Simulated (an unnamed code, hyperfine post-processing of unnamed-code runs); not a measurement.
## K2MnF4: paramagnetic NMR shifts

Wanted: contact shifts and dipolar anisotropies of 19F and 39K in paramagnetic K2MnF4 at 340 K.

Calculated with the unnamed code; DFT, PBEsol+U, plane-wave PAW, default files (PAW set soft_2), collinear spin, scalar-relativistic.

## Step 1: The structure

The structure is tetragonal, space group I4/mmm (No. 139). Conventional cell: a = 4.155 Å, b = 4.155 Å, c = 13.205 Å, α = 90.00°, β = 90.00°, γ = 90.00°. Nearest to Mn lie 6 F at 2.08 to 2.12 Å. Nearest to K lie 9 F at 2.55 to 2.94 Å. Nearest to F lie 2 Mn at 2.08 Å and 4 K at 2.84 Å. Nearest to F lie 1 Mn at 2.12 Å and 5 K at 2.55 to 2.94 Å. Farther neighbours and most contacts between anions are not listed.

The cell is a computed entry of the Materials Project; it need not be the form that is stable at ambient conditions. The run's cell holds 14 atoms, a multiple of the primitive cell, so that one ion can be reversed against another. The atoms were relaxed beforehand at this level of theory at fixed cell, with all moments parallel.

## Step 2: The ferromagnetic state

With all Mn moments parallel, the spin density at each nucleus is that of the fully magnetised paramagnet. A Hubbard U holds the open shell closer to the ion than the plain functional does, which changes how much spin reaches the ligands.

input.yaml

```yaml
crystal:
  lattice:
    - [0.0, -8.30904996, 0.0]
    - [4.15452498, 0.0, 0.0]
    - [-2.07726249, 2.07726249, 6.60261414]
  atoms:
    - { symbol: Mn, position: [0.0, 0.0, 0.0], spin: 5.0 }
    - { symbol: Mn, position: [0.5, 0.0, 0.0], spin: 5.0 }
    - { symbol: K, position: [0.3230782531, 0.6461567097, 0.2923134193] }
    - { symbol: K, position: [0.8230782531, 0.6461567097, 0.2923134193] }
    - { symbol: K, position: [0.1769217469, 0.3538432903, 0.7076865807] }
    - { symbol: K, position: [0.6769217469, 0.3538432903, 0.7076865807] }
    - { symbol: F, position: [0.0, 0.5, 0.0] }
    - { symbol: F, position: [0.5, 0.5, 0.0] }
    - { symbol: F, position: [0.25, 0.0, 0.0] }
    - { symbol: F, position: [0.75, 0.0, 0.0] }
    - { symbol: F, position: [0.4197873887, 0.8395752635, 0.679150527] }
    - { symbol: F, position: [0.9197873887, 0.8395752635, 0.679150527] }
    - { symbol: F, position: [0.0802126113, 0.1604247365, 0.320849473] }
    - { symbol: F, position: [0.5802126113, 0.1604247365, 0.320849473] }
magnetization:
  spin_polarized: true
kpoints:
  mp_grid: { grid: [3, 5, 5] }
scf:
  lower_state_search: "off"
  occupations: { method: fermi_dirac, width: 0.02 }
hamiltonian:
  xc: pbesol
  hubbard: [{ species: Mn, l: d, u_eff: 3.9 }]
output:
  efg:
    contact_densities: true
    quadrupole_moments_barn: { Mn: 0.33, K: 0.0603 }
  forces: false
  write_density: true
  write_potential: true
  elf: true
  volumetric_format: npy
```

Launch:

```
$ dft run input.yaml --threads 4 --pin off --max-ram 8192MiB --backend cpu --events-out ev --progress --plain --runs-dir out
```

Numbers of over 12 decimals in the logs are rounded to 6 here.

Log:

```text
[a pick of lines, long numbers rounded; other set-up, energy and force rows are left out]
Functional definition: PBEsol
Crystal: 14 atoms, lattice volume = 227.923 Å³
Basis set: ecut = 420 eV, 4419 PW (Γ)
Symmetry: 8 space group operations
Magnetic group: BNS 139.531 (UNI 1191), of the structure as read, at distance tolerance 6.1e-5 Å
k-points: 24 of 75
Functional: x = pbesol(κ = 0.804, μ = 0.123457), c = pbesol(β = 0.046)
SCF iter   1: F=—  HF=-20250.674413 eV  |F-HF|=—  |Δ(HF+E_count)|=         —  Δρ=2.94e-1 (↑1.35e-1 ↓2.94e-1)  dr2=3.87e2  dr2_m=1.88e1  M=5.973 μB ∫|m|=5.973 μB  β_m=0.30  ethr=3.10e-3  ⟨swp⟩=8.2  Hψ=16423  notcnv=0  defer=67
preconditioner: auto → Kerker (q_TF=auto, 2.458 Å⁻¹)  [metal: Δε(μ)=0.001 eV  Ē_g=13.434 eV  σ=0.020 eV  W_gap=0.01  n_scr=62 (ndim 8)  ℏωp=24.3 eV  f_vac=0.045  D(μ)=36.92/eV (n_scr^D=588)]
SCF iter   2: F=—  HF=-20219.819981 eV  |F-HF|=—  |Δ(HF+E_count)|=    3.09e1  Δρ=3.49e-2 (↑3.49e-2 ↓3.35e-2)  dr2=7.47e0  dr2_m=8.58e-2  M=10.000 μB ∫|m|=10.003 μB  β_m=0.30  ethr=3.10e-3  ⟨swp⟩=5.3  Hψ=11654  notcnv=0  defer=463
preconditioner: auto → Resta (q_TF=auto, 2.458 Å⁻¹)  ε∞=3.4  [insulator: Δε(μ)=1.119 eV  Ē_g=15.562 eV  σ=0.020 eV  W_gap=1.00  n_scr=62 (ndim 8)  ℏωp=24.3 eV  f_vac=0.046  D(μ)=0.00/eV (n_scr^D=0)  ε∞_Penn≈3.4]
SCF iter   3: F=—  HF=-20218.122877 eV  |F-HF|=—  |Δ(HF+E_count)|=    1.70e0  Δρ=2.14e-2 (↑1.89e-2 ↓2.14e-2)  dr2=3.27e0  dr2_m=7.46e-2  M=10.000 μB ∫|m|=10.005 μB  β_m=0.30  ethr=3.10e-3  ⟨swp⟩=3.8  Hψ=8350  notcnv=0  defer=452
SCF iter   4: F=—  HF=-20217.703620 eV  |F-HF|=—  |Δ(HF+E_count)|=   4.19e-1  Δρ=1.40e-2 (↑1.20e-2 ↓1.40e-2)  dr2=1.59e0  dr2_m=6.45e-2  M=10.000 μB ∫|m|=10.007 μB  β_m=0.55  ethr=2.68e-3  ⟨swp⟩=3.1  Hψ=5027  notcnv=0  defer=448
SCF iter   5: F=—  HF=-20217.633329 eV  |F-HF|=—  |Δ(HF+E_count)|=   7.03e-2  Δρ=4.75e-3 (↑3.94e-3 ↓4.75e-3)  dr2=1.72e-1  dr2_m=2.03e-3  M=10.000 μB ∫|m|=10.010 μB  β_m=0.65  ethr=1.30e-3  ⟨swp⟩=4.2  Hψ=7751  notcnv=0  defer=445
SCF iter   6: F=—  HF=-20217.659045 eV  |F-HF|=—  |Δ(HF+E_count)|=   2.57e-2  Δρ=1.65e-3 (↑1.65e-3 ↓1.52e-3)  dr2=1.52e-2  dr2_m=1.00e-4  M=10.000 μB ∫|m|=10.011 μB  β_m=0.75  ethr=1.41e-4  ⟨swp⟩=5.3  Hψ=8107  notcnv=0  defer=444
SCF iter   7: F=—  HF=-20217.666339 eV  |F-HF|=—  |Δ(HF+E_count)|=   7.29e-3  Δρ=8.79e-4 (↑8.79e-4 ↓8.75e-4)  dr2=4.36e-3  dr2_m=2.77e-5  M=10.000 μB ∫|m|=10.011 μB  β_m=0.67  ethr=1.24e-5  ⟨swp⟩=5.2  Hψ=7427  notcnv=0  defer=434
SCF iter   8: F=—  HF=-20217.666879 eV  |F-HF|=—  |Δ(HF+E_count)|=   5.40e-4  Δρ=2.04e-4 (↑2.04e-4 ↓1.98e-4)  dr2=2.68e-4  dr2_m=1.39e-6  M=10.000 μB ∫|m|=10.011 μB  β_m=0.83  ethr=3.58e-6  ⟨swp⟩=2.8  Hψ=6534  notcnv=0  defer=434
SCF iter   9: F=—  HF=-20217.667760 eV  |F-HF|=—  |Δ(HF+E_count)|=   8.81e-4  Δρ=5.11e-5 (↑5.11e-5 ↓4.79e-5)  dr2=2.32e-5  dr2_m=1.44e-7  M=10.000 μB ∫|m|=10.011 μB  β_m=0.86  ethr=2.19e-7  ⟨swp⟩=3.4  Hψ=6936  notcnv=0  defer=432
SCF iter  10: F=—  HF=-20217.668049 eV  |F-HF|=—  |Δ(HF+E_count)|=   2.90e-4  Δρ=4.87e-5 (↑4.87e-5 ↓4.75e-5)  dr2=1.32e-5  dr2_m=8.32e-8  M=10.000 μB ∫|m|=10.011 μB  β_m=0.76  ethr=1.90e-8  ⟨swp⟩=2.0  Hψ=6190  notcnv=0  defer=432
SCF iter  11: F=—  HF=-20217.668052 eV  |F-HF|=—  |Δ(HF+E_count)|=   3.06e-6  Δρ=1.34e-5 (↑1.34e-5 ↓1.12e-5)  dr2=1.72e-6  dr2_m=1.25e-8  M=10.000 μB ∫|m|=10.011 μB  β_m=0.88  ethr=1.08e-8  ⟨swp⟩=2.0  Hψ=5580  notcnv=0  defer=432
SCF iter  12: F=—  HF=-20217.668056 eV  |F-HF|=—  |Δ(HF+E_count)|=   3.71e-6  Δρ=8.54e-6 (↑8.54e-6 ↓3.34e-6)  dr2=2.14e-7  dr2_m=2.12e-8  M=10.000 μB ∫|m|=10.011 μB  β_m=0.82  ethr=1.41e-9  ⟨swp⟩=2.0  Hψ=6239  notcnv=0  defer=432
SCF iter  13: F=-20217.668056 eV  HF=-20217.668056 eV  |F-HF|=1.44e-8  |Δ(HF+E_count)|=   1.49e-7  Δρ=1.14e-6 (↑8.95e-7 ↓1.14e-6)  dr2=1.10e-8  dr2_m=2.39e-10  M=10.000 μB ∫|m|=10.011 μB  ethr=8.20e-11  ⟨swp⟩=13.2  Hψ=17072  notcnv=0
SCF 1 converged in 13 iterations: F = -20217.668056 eV  dr2 = 1.10e-8
SCF converged after 13 iterations
Magnetization: 10.0000 μB (66.0000 up, 56.0000 down)
Absolute magnetization: 10.0106 μB (∫|ρ↑−ρ↓|, with the PAW one-centre terms)
Per-site moments (μB) at R_I (Å): [(4.177645, 0.856871), (4.177645, 0.856871), (0.000985388, 1.053581), (0.000985388, 1.053581), (0.000985388, 1.053581), (0.000985388, 1.053581), (0.055635, 0.856871), (0.055635, 0.856871), (0.055636, 0.856871), (0.055636, 0.856871), (0.029586, 0.873859), (0.029586, 0.873859), (0.029586, 0.873859), (0.029586, 0.873859)]
Free energy (F): -20217.668056 eV
Fermi energy:    6.603775 eV
--- PAW observables at the nuclei: V_zz in 10²¹ V/m², potentials from the cell's mean, atoms counted from 1 ---
  atom   1  Mn V_zz =    -0.401609   η = 0.0011   by run symmetry: allowed   C_q = -3.2046 MHz
            electrostatic potential = -3025.264054 V   contact ρ = 87571.315027 e/Å³   contact ρ_s (e/Å³): all electrons -4.627622, valence +5.436061
  atom   2  Mn V_zz =    -0.401609   η = 0.0011   by run symmetry: allowed   C_q = -3.2046 MHz
            electrostatic potential = -3025.264054 V   contact ρ = 87571.315027 e/Å³   contact ρ_s (e/Å³): all electrons -4.627622, valence +5.436061
  atom   3  K  V_zz =    -1.248730   η = 0.0000   by run symmetry: allowed   C_q = -1.8207 MHz
            electrostatic potential = -2064.694367 V   contact ρ = 34664.971774 e/Å³   contact ρ_s (e/Å³): all electrons +0.014689, valence +0.015310
  atom   4  K  V_zz =    -1.248730   η = 0.0000   by run symmetry: allowed   C_q = -1.8207 MHz
            electrostatic potential = -2064.694367 V   contact ρ = 34664.971774 e/Å³   contact ρ_s (e/Å³): all electrons +0.014689, valence +0.015310
  atom   5  K  V_zz =    -1.248730   η = 0.0000   by run symmetry: allowed   C_q = -1.8207 MHz
            electrostatic potential = -2064.694367 V   contact ρ = 34664.971774 e/Å³   contact ρ_s (e/Å³): all electrons +0.014689, valence +0.015310
  atom   6  K  V_zz =    -1.248730   η = 0.0000   by run symmetry: allowed   C_q = -1.8207 MHz
            electrostatic potential = -2064.694367 V   contact ρ = 34664.971774 e/Å³   contact ρ_s (e/Å³): all electrons +0.014689, valence +0.015310
  atom   7  F  V_zz =    +5.965201   η = 0.0990   by run symmetry: allowed
            electrostatic potential = -735.718161 V   contact ρ = 3109.070364 e/Å³   contact ρ_s (e/Å³): all electrons +0.948166, valence +1.096445
  atom   8  F  V_zz =    +5.965201   η = 0.0990   by run symmetry: allowed
            electrostatic potential = -735.718161 V   contact ρ = 3109.070364 e/Å³   contact ρ_s (e/Å³): all electrons +0.948166, valence +1.096445
  atom   9  F  V_zz =    +5.965479   η = 0.0990   by run symmetry: allowed
            electrostatic potential = -735.718164 V   contact ρ = 3109.070377 e/Å³   contact ρ_s (e/Å³): all electrons +0.948156, valence +1.096436
  atom  10  F  V_zz =    +5.965479   η = 0.0990   by run symmetry: allowed
            electrostatic potential = -735.718164 V   contact ρ = 3109.070377 e/Å³   contact ρ_s (e/Å³): all electrons +0.948156, valence +1.096436
  atom  11  F  V_zz =    +2.960670   η = 0.0001   by run symmetry: allowed
            electrostatic potential = -736.526617 V   contact ρ = 3109.286009 e/Å³   contact ρ_s (e/Å³): all electrons +0.386241, valence +0.461303
  atom  12  F  V_zz =    +2.960670   η = 0.0001   by run symmetry: allowed
            electrostatic potential = -736.526617 V   contact ρ = 3109.286009 e/Å³   contact ρ_s (e/Å³): all electrons +0.386241, valence +0.461303
  atom  13  F  V_zz =    +2.960670   η = 0.0001   by run symmetry: allowed
            electrostatic potential = -736.526617 V   contact ρ = 3109.286009 e/Å³   contact ρ_s (e/Å³): all electrons +0.386241, valence +0.461303
  atom  14  F  V_zz =    +2.960670   η = 0.0001   by run symmetry: allowed
            electrostatic potential = -736.526617 V   contact ρ = 3109.286009 e/Å³   contact ρ_s (e/Å³): all electrons +0.386241, valence +0.461303
--- Band table (eV; the first three rows and the last of 48) ---
  k-point 0 ↑: bands = ["-74.8585", "-74.8585", "-43.7787", "-43.7757", "-43.7757", "-43.7756", "-43.7285", "-43.7284", "-23.7975", "-23.7685", "-23.7571", "-23.7507", "-18.0650", "-17.9338", "-17.7783", "-17.7649", "-16.7653", "-16.7588", "-16.7046", "-16.6916", "-7.4301", "-7.4184", "-7.3727", "-7.3643", "-7.3447", "-7.3447", "-7.3136", "-7.3028", "-7.3028", "-7.2868", "-7.2786", "-7.2368", "-1.8943", "-0.5073", "- [...]
  k-point 1 ↑: bands = ["-74.8585", "-74.8585", "-43.7787", "-43.7757", "-43.7757", "-43.7756", "-43.7285", "-43.7284", "-23.7935", "-23.7685", "-23.7571", "-23.7548", "-18.0663", "-17.9338", "-17.7784", "-17.7649", "-16.7653", "-16.7548", "-16.7047", "-16.6935", "-7.4195", "-7.4106", "-7.3979", "-7.3585", "-7.3585", "-7.3456", "-7.3136", "-7.2886", "-7.2886", "-7.2881", "-7.2786", "-7.2512", "-1.8944", "-0.5045", "- [...]
  k-point 2 ↑: bands = ["-74.8585", "-74.8585", "-43.7787", "-43.7757", "-43.7757", "-43.7756", "-43.7285", "-43.7284", "-23.7839", "-23.7685", "-23.7644", "-23.7571", "-18.0683", "-17.9338", "-17.7784", "-17.7649", "-16.7653", "-16.7473", "-16.7046", "-16.6975", "-7.4164", "-7.3984", "-7.3847", "-7.3732", "-7.3732", "-7.3539", "-7.3136", "-7.2873", "-7.2786", "-7.2782", "-7.2733", "-7.2733", "-1.8944", "-0.4996", "- [...]
  k-point 23 ↓: bands = ["-69.8105", "-69.8105", "-38.8245", "-38.8244", "-38.8235", "-38.8206", "-38.7743", "-38.7742", "-23.7694", "-23.7611", "-23.7492", "-23.7478", "-17.7443", "-17.6960", "-17.6349", "-17.6275", "-16.6607", "-16.6591", "-16.6390", "-16.6340", "-7.4707", "-7.4563", "-7.4404", "-7.4223", "-7.3966", "-7.3503", "-7.3430", "-7.3424", "-7.3220", "-7.3129", "-7.2629", "-7.2569", "-1.1251", "-0.8302", " [...]
Occupation matrices written to <dir>
```

Wall time 25 s (4 threads of Intel Xeon Platinum 8175M at 2.50GHz (Skylake/Cascade Lake), shared host); peak memory 1.3 GiB.

The cell holds 10.00 μB on 2 Mn, so S = 2.50. The contact field is B = (2μ₀/3) μB ρ_s, 7.769 T for 1 e/Å³, and A_iso = γB/(2πS) sums over all ions. The valence part leaves out the polarisation of the shells that the files keep in the core (H has none; for Li and Na most or all inner electrons count as valence):

| site | atom | atoms in cell | links to Mn | field (T) | valence part (T) | A_iso (MHz) |
| --- | --- | --- | --- | --- | --- | --- |
| F(1) | 7 | 4 | bonded to 2 Mn at 2.08 Å | 7.37 | 8.52 | 118 |
| F(2) | 11 | 4 | bonded to 1 Mn at 2.12 Å | 3.00 | 3.58 | 48.1 |
| K | 3 | 4 | 5 Mn through links of 86 to 90° (12) and 180° (1) | 0.114 | 0.119 | 0.0908 |

Spin density in the ab plane at fractional z = 0.000, with atoms of Mn and F within 0.2 Å of it.

Values in e/Å³, 6 rows by 16 columns, each cell a mean:
```
2.9 0.6 0.0 0.0 0.0 0.0 0.2 1.9 2.9 0.6 0.0 0.0 0.0 0.0 0.2 1.9
0.1 0.0 0.0 0.0 0.0 0.0 0.0 0.1 0.1 0.0 0.0 0.0 0.0 0.0 0.0 0.1
0.1 0.0 0.0 0.0 0.0 0.0 0.0 0.0 0.1 0.0 0.0 0.0 0.0 0.0 0.0 0.0
0.0 0.0 0.0 0.0 0.0 0.0 0.0 0.0 0.0 0.0 0.0 0.0 0.0 0.0 0.0 0.0
0.3 0.1 0.0 0.0 0.0 0.0 0.1 0.2 0.3 0.1 0.0 0.0 0.0 0.0 0.1 0.2
4.8 0.9 0.0 0.0 0.1 0.0 0.3 3.0 4.8 0.9 0.0 0.0 0.1 0.0 0.3 3.0
```
Columns run along a (8.3 Å), rows up along b (4.2 Å). Atoms in or near the plane, at fractional coordinates: Mn at (0.00, 0.00), Mn at (0.50, 0.00), F at (0.00, 0.50), F at (0.50, 0.50), F at (0.25, 0.00), F at (0.75, 0.00).

## Step 3: One ion reversed at a time

Above the ordering point the moments are not free: their couplings set the Weiss constant, which scales every shift. Reversing one ion measures these couplings, and shows at once how much of each shift that ion sends.

Changes to input.yaml since step 2:

```diff
@@ -6,4 +6,4 @@
   atoms:
-    - { symbol: Mn, position: [0.0, 0.0, 0.0], spin: 5.0 }
-    - { symbol: Mn, position: [0.5, 0.0, 0.0], spin: 5.0 }
+    - { symbol: Mn, position: [0.0, 0.0, 0.0], spin: -4.2 }
+    - { symbol: Mn, position: [0.5, 0.0, 0.0], spin: 4.2 }
     - { symbol: K, position: [0.3230782531, 0.6461567097, 0.2923134193] }
@@ -35,5 +35 @@
   forces: false
-  write_density: true
-  write_potential: true
-  elf: true
-  volumetric_format: npy
```

Log:

```text
[a pick of lines, long numbers rounded; other set-up, energy and force rows are left out]
[...]
atom   1  Mn V_zz =    -0.399237   η = 0.0974   by run symmetry: allowed   C_q = -3.1857 MHz
[...]
atom   2  Mn V_zz =    -0.399237   η = 0.0974   by run symmetry: allowed   C_q = -3.1857 MHz
[...]
atom   3  K  V_zz =    -1.249322   η = 0.0044   by run symmetry: allowed   C_q = -1.8216 MHz
[...]
atom   4  K  V_zz =    -1.249322   η = 0.0044   by run symmetry: allowed   C_q = -1.8216 MHz
[...]
atom   5  K  V_zz =    -1.249322   η = 0.0044   by run symmetry: allowed   C_q = -1.8216 MHz
[...]
atom   6  K  V_zz =    -1.249322   η = 0.0044   by run symmetry: allowed   C_q = -1.8216 MHz
[...]
atom   7  F  V_zz =    +6.016366   η = 0.0967   by run symmetry: allowed
[...]
atom   8  F  V_zz =    +6.016366   η = 0.0967   by run symmetry: allowed
[...]
atom   9  F  V_zz =    +6.015504   η = 0.0987   by run symmetry: allowed
[...]
atom  10  F  V_zz =    +6.015504   η = 0.0987   by run symmetry: allowed
[...]
atom  11  F  V_zz =    +2.985771   η = 0.0022   by run symmetry: allowed
[...]
atom  12  F  V_zz =    +2.985771   η = 0.0022   by run symmetry: allowed
[...]
atom  13  F  V_zz =    +2.985771   η = 0.0022   by run symmetry: allowed
[...]
atom  14  F  V_zz =    +2.985771   η = 0.0022   by run symmetry: allowed
[...]
Occupation matrices written to <dir>
```

Wall time 14 s (4 threads); peak memory 1.3 GiB; 50 s of CPU time.

The parallel state has -20217.6681 eV at zero smearing. Each flip reverses one ion with all its periodic images. It gives an energy and, by half the change of the contact field, the share of that set of ions in each shift at 340 K (ppm; atoms of one site can get unlike shares):

| atom reversed | energy (eV) | change (meV) | F(1) | F(2) | K |
| --- | --- | --- | --- | --- | --- |
| Mn1 | -20217.6914 | -23.4 | 601 / 17000 / 33400 | 269 / 13600 | -182 / 708 |

In mean-field theory Θ = ΔE (S + 1) / (6 S k_B): Θ = -63 K. Couplings between an ion and its own images are missing, and in this cell images lie no farther than 1.2 times the shortest distance between magnetic ions, so couplings that may matter are lost and this Θ is not relied on. Θ = 0 is used for the shifts.

## Step 4: The ladder of functionals

Spin transfer to the ligands hangs on how far the functional delocalises the open shell, so other levels show how much the fields depend on it.

Contact fields (T) with all moments parallel; times on 4 threads of Intel Xeon Platinum 8175M at 2.50GHz (Skylake/Cascade Lake), shared host. HSE06 ran on a 2×4×4 mesh, against 3×5×5 for the first row.

| level | moment (μB) | time | F(1) | F(2) | K |
| --- | --- | --- | --- | --- | --- |
| PBEsol +U Mn 3.9 eV | 10.00 | 25 s | 7.37 | 3.00 | 0.114 |
| PBEsol | 10.00 | 28 s | 8.69 | 3.53 | 0.145 |
| PBEsol +U Mn 3 eV | 10.00 | 30 s | 7.65 | 3.11 | 0.117 |
| HSE06 | 10.00 | 3 min | 7.80 | 3.30 | -0.0153 |

## Step 5: From fields to shifts

The shift is δ = B · g μB (S + 1) / (3 k_B (T − Θ)) with g = 2; at 340 K and Θ = 0 K one tesla gives 4610 ppm. The anisotropy is a sum over point dipoles on the Mn ions, scaled alike; on atoms bound to Mn, spin in their own p shell adds an anisotropy that this leaves out.

| site | nucleus | δ_iso (ppm) | with the calculated Θ | reduced anisotropy (ppm) | asymmetry |
| --- | --- | --- | --- | --- | --- |
| F(1) | 19F | 34000 | 28600 | 9330 | 0.16 |
| F(2) | 19F | 13800 | 11700 | 4510 | 0.00 |
| K | 39K | 526 | 444 | 146 | 0.00 |

The reduced anisotropy is δ_zz − δ_iso, with zz the principal value farthest from δ_iso. The Weiss constant adds its own doubt: exchange couplings from semilocal functionals with a U can miss even their sign, and a Θ lower by 100 K would lower every shift by 23 %.

## Step 6: Outcome

```
spin of Mn                                   : 2.50
Weiss constant, mean field (rough, not used) : -63 K
19F contact shift at 340 K, Θ = 0 K          : 34000, 13800 ppm
39K contact shift at 340 K, Θ = 0 K          : 526 ppm
```

At 340 K the Mn moments shift 19F on F(1) by 34000 ppm, 19F on F(2) by 13800 ppm and 39K on K by 526 ppm, scaled with a pure Curie law. No measured Weiss constant is at hand, and the one from single flips is too rough to scale with, so the shifts are given for a pure Curie law; each 30 K of Θ would move them by about 9 %. The flip reverses only 2 of the 4 nearest couplings; if all are alike and farther ones are small, Θ would be near -126 K, and at 340 K every shift would be 0.73 times the value at Θ = 0. The calculated Θ of -63 K would multiply them by 0.84. Over the levels shown that keep the moment, the field at F(1) runs from 7.37 T (PBEsol +U Mn 3.9 eV) to 8.69 T (PBEsol); among the sites in the table it changes sign at K. On K the levels differ even in sign, so neither size nor sign of that shift is settled. 2 further runs of this session (trial settings, or flips that did not finish) are not shown. All this holds only well above the ordering temperature and the strongest exchange, neither of which is computed. The orbital (chemical) shift and the pseudocontact shift from g anisotropy are not included. For anions bound to the magnetic ion the point-dipole anisotropy lacks the spin in their own p orbitals, and their lines are broad and relax fast. The dipole sum is for a spherical crystallite; bulk susceptibility, which broadens real lines, and quadrupolar couplings are left out.

[Logs are printed without paths, hosts, clocks, repeated set-up lines and the standing remarks that a program may print on its own settings, such as how far it seeks lower states.]

[Hosts, paths, dates, database ids (printed as entryN), source tags and the programs' standing remarks are cut or masked in the printed files.]
